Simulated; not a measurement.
# YCo5: which magnetic order is lowest, part 2 of 2

A self-consistent run ends on one state, which hangs on the start. Several orders of YCo5 are therefore started and their energies compared.

Plane-wave spin-polarised DFT; first run at PBE; each input names its own settings.

So far, largest site moment (μB): step 2 (start 1: ferro +++++) 1.59.

### 4. Start 3: antiferro q=(1/2,1/2,1/2) +−+−+−+−−+

Level of this step: PBE; plane-wave spin-polarised DFT, collinear, default PAW files, self-consistent single point.

This order needs a doubled cell of 12 atoms.

Contents of input.yaml:

```yaml
crystal:
  lattice:
    - [9.884, 0.0, 0.0]
    - [2.471, 4.2798975455, 0.0]
    - [4.942, 0.0, 3.976]
  atoms:
    - { symbol: "Y", position: [0.0, 0.0, 0.0] }
    - { symbol: "Y", position: [0.5, 0.0, 0.0] }
    - { symbol: Co, position: [0.8333333333, 0.6666666667, 0.0], spin: 2.0 }
    - { symbol: Co, position: [0.3333333333, 0.6666666667, 0.0], spin: -2.0 }
    - { symbol: Co, position: [0.1666666667, 0.3333333333, 0.0], spin: 2.0 }
    - { symbol: Co, position: [0.6666666667, 0.3333333333, 0.0], spin: -2.0 }
    - { symbol: Co, position: [0.0, 0.0, 0.5], spin: 2.0 }
    - { symbol: Co, position: [0.5, 0.0, 0.5], spin: -2.0 }
    - { symbol: Co, position: [0.75, 0.5, 0.5], spin: 2.0 }
    - { symbol: Co, position: [0.25, 0.5, 0.5], spin: -2.0 }
    - { symbol: Co, position: [0.5, 0.5, 0.5], spin: -2.0 }
    - { symbol: Co, position: [0.0, 0.5, 0.5], spin: 2.0 }
magnetization:
  spin_polarized: true
kpoints:
  mp_grid: { grid: [5, 10, 10] }
hamiltonian:
  xc: pbe
scf:
  occupations: { method: fermi_dirac, width: 0.1 }
  lower_state_search: "off"
checkpoint:
  write: ground.run
  compress: false
  write_wavefunctions: false
  write_every: 100000
```

The run is started by

```bash
$ dft run input.yaml --threads 4 --pin off --max-ram 8192MiB --backend cpu --events-out ev --progress --plain --runs-dir out
```

Numbers of over 12 decimals in the logs are rounded to 6 here.

Log:

```text
Engine: dft, aarch64-unknown-linux-gnu
Pseudopotentials: kind: paw
Pseudopotential: Y, paw, valence charge 11, recommended cutoff 420 eV (normal), Y.paw
Pseudopotential: Co, paw, valence charge 17, recommended cutoff 420 eV (normal), Co.paw
Functional definition: PBE
  parameter kappa = 0.804
  parameter beta = 0.066725
  exchange = pbe_x(kappa = kappa, mu = beta*pi^2/3)
  correlation = pbe_c(beta = beta)
Crystal: 12 atoms, lattice volume = 168.195 Å³
Basis set: ecut = 420 eV, 3335 PW (Γ)
[...]
SCF iter  42: F=—  HF=-58959.234997 eV  |F-HF|=—  |Δ(HF+E_count)|=   9.17e-5  Δρ=1.13e-4 (↑1.13e-4 ↓1.13e-4)  dr2=3.03e-5  dr2_m=1.27e-5  M=0.000 μB ∫|m|=10.610 μB  β_m=0.96  ethr=1.44e-8  ⟨swp⟩=3.0  Hψ=34907  notcnv=0  defer=1523
SCF iter  43: F=—  HF=-58959.235004 eV  |F-HF|=—  |Δ(HF+E_count)|=   7.47e-6  Δρ=1.37e-4 (↑1.37e-4 ↓1.37e-4)  dr2=6.22e-5  dr2_m=1.38e-5  M=0.000 μB ∫|m|=10.606 μB  β_m=0.98  ethr=1.44e-8  ⟨swp⟩=2.0  Hψ=21740  notcnv=0  defer=1523
Error: SIGTERM received: cancelled by the caller after 43 completed SCF iterations
```

Wall time 4.2 min (4 threads of Arm Neoverse V2, shared host); peak memory 3.2 GiB.

Residual by cycle:

cycle, log10 residual and a bar from the least value:
```
        1        1.2 ##############################
        5        0.9 #############################
        9       -0.6 #####################
       12       -1.6 ###############
       16       -0.9 ###################
       20       -2.4 ###########
       24       -2.9 #########
       28       -3.6 #####
       32       -4.6 
       35       -4.3 #
       39       -3.4 ######
       43       -4.2 ##
```

The run was cut off at its time limit.

After 43 cycles the residual stands at 6.2e-5.

The program's message: “Error: SIGTERM received: cancelled by the caller after 43 completed SCF iterations”

### 5. Start 4: antiferro q=(0,0,1/2) +−+−+−+−+−

The density is converged from the given moments; the state reached depends on that start.

This order needs a doubled cell of 12 atoms.

input.yaml, the sections that differ from step 4:

```yaml
crystal:
  lattice:
    - [4.942, 0.0, 0.0]
    - [-2.471, 4.2798975455, 0.0]
    - [0.0, 0.0, 7.952]
  atoms:
    - { symbol: "Y", position: [0.0, 0.0, 0.0] }
    - { symbol: "Y", position: [0.0, 0.0, 0.5] }
    - { symbol: Co, position: [0.3333333333, 0.6666666667, 0.0], spin: 2.0 }
    - { symbol: Co, position: [0.3333333333, 0.6666666667, 0.5], spin: -2.0 }
    - { symbol: Co, position: [0.6666666667, 0.3333333333, 0.0], spin: 2.0 }
    - { symbol: Co, position: [0.6666666667, 0.3333333333, 0.5], spin: -2.0 }
    - { symbol: Co, position: [0.5, 0.0, 0.25], spin: 2.0 }
    - { symbol: Co, position: [0.5, 0.0, 0.75], spin: -2.0 }
    - { symbol: Co, position: [0.5, 0.5, 0.25], spin: 2.0 }
    - { symbol: Co, position: [0.5, 0.5, 0.75], spin: -2.0 }
    - { symbol: Co, position: [0.0, 0.5, 0.25], spin: 2.0 }
    - { symbol: Co, position: [0.0, 0.5, 0.75], spin: -2.0 }
kpoints:
  mp_grid: { grid: [10, 10, 5] }
# magnetization, hamiltonian, scf, checkpoint: as in step 4
```

Log:

```text
[...]
Crystal: 12 atoms, lattice volume = 168.195 Å³
Basis set: ecut = 420 eV, 3297 PW (Γ)
Bands: 128, of which v1, the nominal top of the filled ones, is band 96 counted from 1 (95 counted from 0)
Symmetry: 12 space group operations
[...]
k-points: 42 of 500 (time reversal used)
[...]
Starting moments: Σ|m| = 20 μB on 10 of 12 sites
[...]
Free energy (F): -58959.498769 eV
[...]
Internal energy: -58958.742893 eV  (E = F + TS)
E sigma→0 (E₀):  -58959.120831 eV
Entropy (-TS):   -0.755876 eV (-62.990 meV/atom)
Fermi energy:    15.515992 eV
[...]
[key lines of the parts left out:]
SCF converged after 23 iterations
Magnetization: 0.0000 μB (96.0000 up, 96.0000 down)
```

Elapsed: 39 s, on 4 threads; peak memory 1.4 GiB; 2.6 min of CPU time.

The run ends antiferromagnetic, with moments up to 1.32 μB, 78.0 meV an atom above the first run in free energy.

### 6. Start 5: antiferro q=(0,0,1/2) +−+−+−+−−+

This order needs a doubled cell of 12 atoms.

input.yaml: that of step 5 with these lines changed.

```diff
@@ -16,4 +16,4 @@
     - { symbol: Co, position: [0.5, 0.5, 0.75], spin: -2.0 }
-    - { symbol: Co, position: [0.0, 0.5, 0.25], spin: 2.0 }
-    - { symbol: Co, position: [0.0, 0.5, 0.75], spin: -2.0 }
+    - { symbol: Co, position: [0.0, 0.5, 0.25], spin: -2.0 }
+    - { symbol: Co, position: [0.0, 0.5, 0.75], spin: 2.0 }
 magnetization:
```

Log:

```text
Engine: dft, aarch64-unknown-linux-gnu
Pseudopotentials: kind: paw
Pseudopotential: Y, paw, valence charge 11, recommended cutoff 420 eV (normal), Y.paw
Pseudopotential: Co, paw, valence charge 17, recommended cutoff 420 eV (normal), Co.paw
Functional definition: PBE
  parameter kappa = 0.804
  parameter beta = 0.066725
  exchange = pbe_x(kappa = kappa, mu = beta*pi^2/3)
  correlation = pbe_c(beta = beta)
Crystal: 12 atoms, lattice volume = 168.195 Å³
Basis set: ecut = 420 eV, 3297 PW (Γ)
[...]
SCF iter  51: F=—  HF=-58959.350552 eV  |F-HF|=—  |Δ(HF+E_count)|=   9.54e-2  Δρ=1.53e-2 (↑1.53e-2 ↓1.53e-2)  dr2=1.02e0  dr2_m=1.18e-1  M=0.000 μB ∫|m|=10.410 μB  ethr=5.21e-7  ⟨swp⟩=1.0  Hψ=42254  notcnv=0
Mixer restart at iter 51: flushing history
iteration 51: the SCF's residuals had fallen too slowly under its mixing. It goes on by minimising its free energy, and can end on another state than longer mixing would; under `scf.algorithm: density_mixing` no SCF does so, but by `scf.convergence.dm_fallback`
```

Run time: 4.3 min. Hardware: 4 threads; peak memory 4.6 GiB.

Residual by cycle:

cycle, log10 residual and a bar from the least value:
```
        1        1.0 ##############################
        6       -0.2 #####################
       10       -1.9 ########
       15       -2.9 
       19       -1.9 #######
       24       -2.0 #######
       28       -0.8 ################
       33       -2.5 ###
       37       -1.7 #########
       42       -2.3 #####
       46       -2.2 #####
       51        0.0 ######################
```

The run was cut off at its time limit.

After 51 cycles the residual stands at 1.0.

### 7. Order 6, typed as antiferro q=(1/2,1/2,1/2) +−+−+−+−+−

The density is converged from the given moments; the state reached depends on that start.

The cell is doubled to 12 atoms to hold this order.

This run holds the same structure in another cell (a 4.942 → 9.884 Å, c 7.952 → 6.343 Å, α 90.0 → 67.1°, β 90.0 → 38.8°, γ 120.0 → 60.0°).

input.yaml, the sections that differ from step 6:

```yaml
crystal:
  lattice:
    - [9.884, 0.0, 0.0]
    - [2.471, 4.2798975455, 0.0]
    - [4.942, 0.0, 3.976]
  atoms:
    - { symbol: "Y", position: [0.0, 0.0, 0.0] }
    - { symbol: "Y", position: [0.5, 0.0, 0.0] }
    - { symbol: Co, position: [0.8333333333, 0.6666666667, 0.0], spin: 2.0 }
    - { symbol: Co, position: [0.3333333333, 0.6666666667, 0.0], spin: -2.0 }
    - { symbol: Co, position: [0.1666666667, 0.3333333333, 0.0], spin: 2.0 }
    - { symbol: Co, position: [0.6666666667, 0.3333333333, 0.0], spin: -2.0 }
    - { symbol: Co, position: [0.0, 0.0, 0.5], spin: 2.0 }
    - { symbol: Co, position: [0.5, 0.0, 0.5], spin: -2.0 }
    - { symbol: Co, position: [0.75, 0.5, 0.5], spin: 2.0 }
    - { symbol: Co, position: [0.25, 0.5, 0.5], spin: -2.0 }
    - { symbol: Co, position: [0.5, 0.5, 0.5], spin: 2.0 }
    - { symbol: Co, position: [0.0, 0.5, 0.5], spin: -2.0 }
kpoints:
  mp_grid: { grid: [5, 10, 10] }
# magnetization, hamiltonian, scf, checkpoint: as in step 6
```

Log:

```text
[...]
Crystal: 12 atoms, lattice volume = 168.195 Å³
Basis set: ecut = 420 eV, 3335 PW (Γ)
Bands: 128, of which v1, the nominal top of the filled ones, is band 96 counted from 1 (95 counted from 0)
Symmetry: 2 space group operations
[...]
k-points: 141 of 500 (time reversal used)
[...]
Starting moments: Σ|m| = 20 μB on 10 of 12 sites
[...]
Free energy (F): -58959.142011 eV
[...]
Internal energy: -58958.345879 eV  (E = F + TS)
E sigma→0 (E₀):  -58958.743945 eV
Entropy (-TS):   -0.796133 eV (-66.344 meV/atom)
Fermi energy:    15.402053 eV
[...]
[key lines of the parts left out:]
SCF converged after 32 iterations
Magnetization: 0.0000 μB (96.0000 up, 96.0000 down)
```

Wall time 2.9 min (4 threads); peak memory 3.2 GiB; 11 min of CPU time.

The run ends antiferromagnetic, with moments up to 1.16 μB, 108 meV an atom above the first run in free energy.

### 8. Ranking

Lowest of the starts tried; no proof of the ground state. Ranking, by row:

| typed order | final state | order kept | energy over the lowest (meV an atom) | energy (meV a magnetic atom) | largest moment (μB) | net moment (μB a cell) | atoms |
| --- | --- | --- | --- | --- | --- | --- | --- |
| ferro +++++ | ferromagnetic | yes | 0 | 0 | 1.588 | 7.147 | 6 |
| antiferro q=(0,0,1/2) +-+-+-+-+- | antiferromagnetic | yes | 78.03 | 93.64 | 1.316 | 0 | 12 |
| antiferro q=(1/2,1/2,1/2) +-+-+-+-+- | antiferromagnetic | yes | 107.8 | 129.3 | 1.156 | 0 | 12 |

### 9. Results

| Item | Value |
| --- | --- |
| lowest state found | ferromagnetic (typed ferro +++++) |
| largest site moment in that state | 1.59 μB |
| net moment a cell in that state | 7.15 μB |
| next state | antiferromagnetic, 93.6 meV a magnetic atom higher |

What this shows: Of the runs that finished, the ferromagnetic state from the start «ferro +++++» lies lowest, with moments up to 1.59 μB, 94 meV a magnetic atom below the next, an antiferromagnetic state. Not in the ranking, since the run did not finish: «antiferro q=(0,1/2,0) +−+−+−−+−+», «antiferro q=(1/2,1/2,1/2) +−+−+−+−−+» and «antiferro q=(0,0,1/2) +−+−+−+−−+».

**Limits.** Only free energies at a smearing of 0.1 eV are compared; with states at the Fermi level the differences shift at zero width. Only 3 distinct end states were reached, which is no proof of the ground state: further patterns and wavevectors are not in the ranking. The cell is a database entry; whether it is the phase that this substance takes at low temperature was not checked, so the results belong to this structure alone. The program's own search for lower states was off in the run that this rests on.

[Logs and program files are shortened in this print: banners, set-up blocks, solver, clock and traceback lines can be left out without a mark of their own.]

[Logs are printed without paths, hosts, clocks, repeated set-up lines and the standing remarks that a program may print on its own settings, such as how far it seeks lower states.]

[Hosts, paths, dates, database ids (printed as entryN), source tags and the programs' standing remarks are cut or masked in the printed files.]

[Where a cell is said to come from a database of computed structures, the database is the Materials Project.]
